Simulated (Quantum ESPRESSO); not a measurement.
**LiCl (Fm-3m): a volume series of phonon spectra**

Wanted: mode Grüneisen parameters of LiCl and a free-energy fit over volumes.

What experiment has found for this phase:
- volume expansion coefficient 131.4 1e-6/K and heat capacity C_P per formula unit 48.1 J/mol/K near room temperature (given in “High-Throughput Prediction of Finite-Temperature Properties using the Quasi-Harmonic Approximation”, 2016, arXiv:1603.06924)
- volume expansion coefficient 131.1 1e-6/K near room temperature (given in “Descriptors for thermal expansion in solids”, 2017, arXiv:1701.03966)

Main program and level: Quantum ESPRESSO 7.5; DFT LDA, scalar-relativistic, plane waves, GBRV ultrasoft pseudopotentials.

The database entry behind the starting cell differs from later determinations by our own check (0.1 to 0.3 % short, probably kX units), so it need not match the best structure at ambient conditions.

### Step 1. Starting point

The structure is cubic, space group Fm-3m (No. 225). Conventional cell: a = 5.130 Å, b = 5.130 Å, c = 5.130 Å, α = 90.00°, β = 90.00°, γ = 90.00°. Nearest to Li lie 6 Cl at 2.56 Å. Nearest to Cl lie 6 Li at 2.56 Å. Farther neighbours and most contacts between anions are not listed.

### Step 2. Probe on a coarse mesh

Before spending time, one coarse run tells the gap and the pressure of the starting cell.

The input, probe.in:

```
&CONTROL
  calculation = 'scf'
  prefix      = 'x'
  outdir      = './tmp'
  pseudo_dir  = './pseudo'
  tprnfor     = .true.
  tstress     = .true.
  verbosity   = 'high'
/
&SYSTEM
  ibrav       = 0
  nat         = 2
  ntyp        = 2
  ecutwfc     = 45.0
  ecutrho     = 270.0
  occupations = 'smearing'
  smearing    = 'gaussian'
  degauss     = 0.01
/
&ELECTRONS
  conv_thr         = 1.0d-07
  mixing_beta      = 0.7
  electron_maxstep = 100
/
ATOMIC_SPECIES
 Li      6.9400  Li.upf
 Cl     35.4500  Cl.upf
CELL_PARAMETERS angstrom
     0.000000000    2.564770000    2.564770000
     2.564770000    0.000000000    2.564770000
     2.564770000    2.564770000    0.000000000
ATOMIC_POSITIONS crystal
 Li     0.000000000   0.000000000   0.000000000
 Cl     0.500000000   0.500000000   0.500000000
K_POINTS automatic
 6 6 6 0 0 0
```

Started as:

```console
$ OMP_NUM_THREADS=1 mpirun -n 8 pw.x -nk 8 -in probe.in > probe.out
```

The log of the run:

```text
Program PWSCF v.7.5

     This program is part of the open-source Quantum ESPRESSO suite
     for quantum simulation of materials; please cite
         "P. Giannozzi et al., J. Phys.:Condens. Matter 21 395502 (2009);
         "P. Giannozzi et al., J. Phys.:Condens. Matter 29 465901 (2017);
         "P. Giannozzi et al., J. Chem. Phys. 152 154105 (2020);
     in publications or presentations arising from this work. More details at

     Message from routine setup:
     using ibrav=0 with symmetry is DISCOURAGED, use correct ibrav instead

     G-vector sticks info
     --------------------
     sticks:   dense  smooth     PW     G-vecs:    dense   smooth      PW
     Sum         859     583    187                16889     9377    1639

     Using Slab Decomposition

     bravais-lattice index     =            0
     lattice parameter (alat)  =       6.8543  a.u.
     unit-cell volume          =     227.7046 (a.u.)^3
     number of atoms/cell      =            2
     number of atomic types    =            2
     number of electrons       =        10.00
     number of Kohn-Sham states=            9
     kinetic-energy cutoff     =      45.0000  Ry
     charge density cutoff     =     270.0000  Ry
     scf convergence threshold =      1.0E-07
     mixing beta               =       0.7000
     number of iterations used =            8  plain     mixing
     Exchange-correlation=  SLA  PZ   NOGX NOGC
                           (   1   1   0   0   0   0   0)

     celldm(1)=   6.854287  celldm(2)=   0.000000  celldm(3)=   0.000000
     celldm(4)=   0.000000  celldm(5)=   0.000000  celldm(6)=   0.000000

     crystal axes: (cart. coord. in units of alat)
               a(1) = (   0.000000   0.707107   0.707107 )
               a(2) = (   0.707107   0.000000   0.707107 )
               a(3) = (   0.707107   0.707107   0.000000 )

     reciprocal axes: (cart. coord. in units 2 pi/alat)
               b(1) = ( -0.707107  0.707107  0.707107 )
               b(2) = (  0.707107 -0.707107  0.707107 )
               b(3) = (  0.707107  0.707107 -0.707107 )

     PseudoPot. # 1 for Li read from file:
     ./pseudo/Li.upf
     Pseudo is Ultrasoft, Zval =  3.0
     Using radial grid of  751 points,  5 beta functions with:
                l(1) =   0
                l(2) =   0
                l(3) =   0
                l(4) =   1
                l(5) =   1
     Q(r) pseudized with 10 coefficients,  rinner =    1.150   1.150   1.150

     PseudoPot. # 2 for Cl read from file:
     ./pseudo/Cl.upf
     Pseudo is Ultrasoft + core correction, Zval =  7.0
     Using radial grid of  909 points,  6 beta functions with:
                l(1) =   0
                l(2) =   0
                l(3) =   1
                l(4) =   1
                l(5) =   2
                l(6) =   2
     Q(r) pseudized with  8 coefficients,  rinner =    1.300   1.300   1.300
                                                       1.300   1.300

     atomic species   valence    mass     pseudopotential
     Li                3.00     6.94000     Li( 1.00)
     Cl                7.00    35.45000     Cl( 1.00)

     48 Sym. Ops., with inversion, found

                                    s                        frac. trans.

      isym =  1     identity

 cryst.   s( 1) = (     1          0          0      )
                  (     0          1          0      )
                  (     0          0          1      )

 cart.    s( 1) = (  1.0000000 -0.0000000  0.0000000 )
                  ( -0.0000000  1.0000000  0.0000000 )
                  ( -0.0000000  0.0000000  1.0000000 )

      isym =  2     180 deg rotation - cart. axis [0,0,1]

 cryst.   s( 2) = (     0          1         -1      )
                  (     1          0         -1      )
                  (     0          0         -1      )

 cart.    s( 2) = ( -1.0000000  0.0000000  0.0000000 )
                  (  0.0000000 -1.0000000  0.0000000 )
                  (  0.0000000 -0.0000000  1.0000000 )

      isym =  3     180 deg rotation - cart. axis [0,1,0]

 cryst.   s( 3) = (     0         -1          1      )
                  (     0         -1          0      )
                  (     1         -1          0      )

 cart.    s( 3) = ( -1.0000000 -0.0000000 -0.0000000 )
                  (  0.0000000  1.0000000 -0.0000000 )
                  (  0.0000000  0.0000000 -1.0000000 )

      isym =  4     180 deg rotation - cart. axis [1,0,0]

 cryst.   s( 4) = (    -1          0          0      )
                  (    -1          0          1      )
                  (    -1          1          0      )

 cart.    s( 4) = (  1.0000000  0.0000000 -0.0000000 )
                  ( -0.0000000 -1.0000000 -0.0000000 )
                  ( -0.0000000 -0.0000000 -1.0000000 )

      isym =  5     180 deg rotation - cart. axis [1,1,0]

 cryst.   s( 5) = (    -1          0          1      )
[...]
cart.    s( 5) = ( -0.0000000  1.0000000 -0.0000000 )
[...]
isym =  6     180 deg rotation - cart. axis [1,-1,0]

 cryst.   s( 6) = (     0         -1          0      )
[...]
cart.    s( 6) = (  0.0000000 -1.0000000 -0.0000000 )
[...]
isym =  7      90 deg rotation - cart. axis [0,0,-1]

 cryst.   s( 7) = (     0          1          0      )
[...]
cart.    s( 7) = (  0.0000000  1.0000000  0.0000000 )
[...]
isym =  8      90 deg rotation - cart. axis [0,0,1]

 cryst.   s( 8) = (     1          0         -1      )
[...]
cart.    s( 8) = ( -0.0000000 -1.0000000  0.0000000 )
[...]
isym =  9     180 deg rotation - cart. axis [1,0,1]

 cryst.   s( 9) = (    -1          1          0      )
[...]
cart.    s( 9) = (  0.0000000  0.0000000  1.0000000 )
[...]
isym = 10     180 deg rotation - cart. axis [-1,0,1]

 cryst.   s(10) = (     0          0         -1      )
[...]
cart.    s(10) = ( -0.0000000  0.0000000 -1.0000000 )
[...]
isym = 11      90 deg rotation - cart. axis [0,1,0]

 cryst.   s(11) = (     0          0          1      )
[...]
cart.    s(11) = ( -0.0000000 -0.0000000  1.0000000 )
[...]
isym = 12      90 deg rotation - cart. axis [0,-1,0]

 cryst.   s(12) = (     1         -1          0      )
[...]
cart.    s(12) = (  0.0000000 -0.0000000 -1.0000000 )
[...]
isym = 13     180 deg rotation - cart. axis [0,1,1]

[...]
0.0000

          k = 0.2357 0.2357-0.2357 (  1167 PWs)   bands (ev):

   -40.9629 -11.4629  -0.8330   1.2579   1.2579   8.1572  11.1411  11.1412
    12.8547

     occupation numbers
     1.0000   1.0000   1.0000   1.0000   1.0000   0.0000   0.0000   0.0000
     0.0000

          k =-0.3536-0.3536 0.3536 (  1170 PWs)   bands (ev):

   -40.9621 -11.3028  -1.4382   1.1984   1.1984   7.8487  10.6022  10.6022
    14.1179

     occupation numbers
     1.0000   1.0000   1.0000   1.0000   1.0000   0.0000   0.0000   0.0000
     0.0000

          k = 0.2357 0.0000-0.0000 (  1171 PWs)   bands (ev):

   -40.9643 -11.7066   0.6385   1.1403   1.1403   8.6593  11.5659  11.8153
    13.2195

     occupation numbers
     1.0000   1.0000   1.0000   1.0000   1.0000   0.0000   0.0000   0.0000
     0.0000

          k = 0.3536 0.1179-0.1179 (  1164 PWs)   bands (ev):

   -40.9629 -11.4595  -0.4604   0.8969   0.9294   9.3038  10.7246  11.3110
    12.5328

     occupation numbers
     1.0000   1.0000   1.0000   1.0000   1.0000   0.0000   0.0000   0.0000
     0.0000

          k =-0.2357-0.4714 0.4714 (  1153 PWs)   bands (ev):

   -40.9618 -11.2428  -1.2292   0.5290   0.9483   8.8500  10.4789  11.4423
    13.0099

     occupation numbers
     1.0000   1.0000   1.0000   1.0000   1.0000   0.0000   0.0000   0.0000
     0.0000

          k =-0.1179-0.3536 0.3536 (  1156 PWs)   bands (ev):

   -40.9621 -11.3001  -1.0085   0.3775   1.1783   8.8850  10.9472  11.1005
    12.7294

     occupation numbers
     1.0000   1.0000   1.0000   1.0000   1.0000   0.0000   0.0000   0.0000
     0.0000

          k = 0.0000-0.2357 0.2357 (  1159 PWs)   bands (ev):

[...]
occupation numbers
[...]
k = 0.4714 0.0000-0.0000 (  1150 PWs)   bands (ev):

[...]
occupation numbers
[...]
k =-0.1179-0.5893 0.5893 (  1155 PWs)   bands (ev):

[...]
occupation numbers
[...]
k =-0.0000-0.4714 0.4714 (  1141 PWs)   bands (ev):

[...]
occupation numbers
[...]
k =-0.7071 0.0000 0.0000 (  1162 PWs)   bands (ev):

   -40.9611 -11.0475  -1.5358   0.3195   0.3195   9.0369   9.4071  13.5488
    15.1871

     occupation numbers
     1.0000   1.0000   1.0000   1.0000   1.0000   0.0000   0.0000   0.0000
     0.0000

          k =-0.2357-0.4714 0.7071 (  1159 PWs)   bands (ev):

   -40.9619 -11.2392  -0.8505   0.0458   0.8130  10.1448  10.4971  10.8101
    12.9631

     occupation numbers
     1.0000   1.0000   1.0000   1.0000   1.0000   0.0000   0.0000   0.0000
     0.0000

          k =-0.1179-0.3536 0.5893 (  1164 PWs)   bands (ev):

   -40.9613 -11.1213  -0.9863  -0.3398   0.6485  10.0228  10.4967  12.0531
    12.2929

     occupation numbers
     1.0000   1.0000   1.0000   1.0000   1.0000   0.0000   0.0000   0.0000
     0.0000

          k =-0.7071 0.2357 0.0000 (  1166 PWs)   bands (ev):

   -40.9611 -11.0547  -1.1610  -0.2568   0.3548   9.8845  10.5331  12.4390
    12.5536

     occupation numbers
     1.0000   1.0000   1.0000   1.0000   1.0000   0.0000   0.0000   0.0000
     0.0000

     the Fermi energy is     5.5089 ev

!    total energy              =     -47.85747287 Ry
     estimated scf accuracy    <       0.00000002 Ry
     smearing contrib. (-TS)   =      -0.00000000 Ry
     internal energy E=F+TS    =     -47.85747287 Ry

     The total energy is F=E-TS. E is the sum of the following terms:
     one-electron contribution =     -10.58304701 Ry
     hartree contribution      =       7.55759203 Ry
     xc contribution           =     -12.67715442 Ry
     ewald contribution        =     -32.15486348 Ry

     convergence has been achieved in   5 iterations

     negative rho (up, down):  1.416E-02 0.000E+00

     Forces acting on atoms (cartesian axes, Ry/au):

     atom    1 type  1   force =    -0.00000000   -0.00000000    0.00000000
     atom    2 type  2   force =     0.00000000   -0.00000000    0.00000000
     The non-local contrib.  to forces
     atom    1 type  1   force =     0.00000000    0.00000000    0.00000000
     atom    2 type  2   force =    -0.00000000    0.00000000    0.00000000
     The ionic contribution  to forces
     atom    1 type  1   force =     0.00000000    0.00000000    0.00000000
     atom    2 type  2   force =     0.00000000   -0.00000000    0.00000000
     The local contribution  to forces
     atom    1 type  1   force =     0.00000000    0.00000000    0.00000000
     atom    2 type  2   force =    -0.00000000   -0.00000000   -0.00000000
     The core correction contribution to forces
     atom    1 type  1   force =     0.00000000    0.00000000    0.00000000
     atom    2 type  2   force =    -0.00000000    0.00000000   -0.00000000
     The Hubbard contrib.    to forces
     atom    1 type  1   force =     0.00000000    0.00000000    0.00000000
     atom    2 type  2   force =     0.00000000    0.00000000    0.00000000
     The SCF correction term to forces
     atom    1 type  1   force =    -0.00000000    0.00000000    0.00000000
     atom    2 type  2   force =    -0.00000000    0.00000000    0.00000000

     Total force =     0.000000     Total SCF correction =     0.000000

     Computing stress (Cartesian axis) and pressure

     negative rho (up, down):  1.416E-02 0.000E+00
          total   stress  (Ry/bohr**3)                   (kbar)     P=      -32.61
  -0.00022167  -0.00000000  -0.00000000          -32.61       -0.00       -0.00
  -0.00000000  -0.00022167  -0.00000000           -0.00      -32.61       -0.00
  -0.00000000  -0.00000000  -0.00022167           -0.00       -0.00      -32.61

     kinetic stress (kbar)   6256.98     -0.00     -0.00
                               -0.00   6256.98     -0.00
                               -0.00     -0.00   6256.98

     local   stress (kbar)  -2881.93     -0.00      0.00
                               -0.00  -2881.93     -0.00
                                0.00     -0.00  -2881.93

     nonloc. stress (kbar)   4027.90     -0.00      0.00
                               -0.00   4027.90     -0.00
                                0.00     -0.00   4027.90

     hartree stress (kbar)   1627.49      0.00      0.00
                                0.00   1627.49      0.00
                                0.00      0.00   1627.49

     exc-cor stress (kbar)    339.34      0.00      0.00
                                0.00    339.34      0.00
                                0.00      0.00    339.34

     corecor stress (kbar)  -2478.01     -0.00     -0.00
                               -0.00  -2478.01      0.00
                               -0.00      0.00  -2478.01

     ewald   stress (kbar)  -6924.39      0.00     -0.00
                                0.00  -6924.39      0.00
                               -0.00      0.00  -6924.39

     hubbard stress (kbar)      0.00      0.00      0.00
                                0.00      0.00      0.00
                                0.00      0.00      0.00

     DFT-D   stress (kbar)      0.00      0.00      0.00
[...]
XDM     stress (kbar)      0.00      0.00      0.00
[...]
dft-nl  stress (kbar)      0.00      0.00      0.00
                                0.00      0.00      0.00
                                0.00      0.00      0.00

     TS-vdW  stress (kbar)      0.00      0.00      0.00
                                0.00      0.00      0.00
                                0.00      0.00      0.00

     MDB     stress (kbar)      0.00      0.00      0.00
                                0.00      0.00      0.00
                                0.00      0.00      0.00

     3D-RISM stress (kbar)      0.00      0.00      0.00
                                0.00      0.00      0.00
                                0.00      0.00      0.00

     Writing all to output data dir ./tmp/x.save/ :
     XML data file, charge density, pseudopotentials, collected wavefunctions

   JOB DONE.
```

Elapsed: 2.7 s, on 8 MPI ranks of Intel Xeon at 2.70GHz, shared host; 18 s of CPU time.

A gap read on the k-mesh alone can miss the band edges.

Numbers from this step:

```
volume per atom   : 16.87 Å³
pressure          : -3.261 GPa
gap on the k-mesh : 5.985 eV
```

The start is under -3.3 GPa at this level and looks like an insulator or semiconductor on this mesh.

(Continued in part 2 of 8.)

[Logs are printed without paths, hosts, clocks, repeated set-up lines and the standing remarks that a program may print on its own settings, such as how far it seeks lower states.]

[Hosts, paths, dates, database ids (printed as entryN), source tags and the programs' standing remarks are cut or masked in the printed files.]

[A step with changed settings may run another functional than the one named; its input shows which.]

[Of the runs on displaced cells, only some may be shown.]
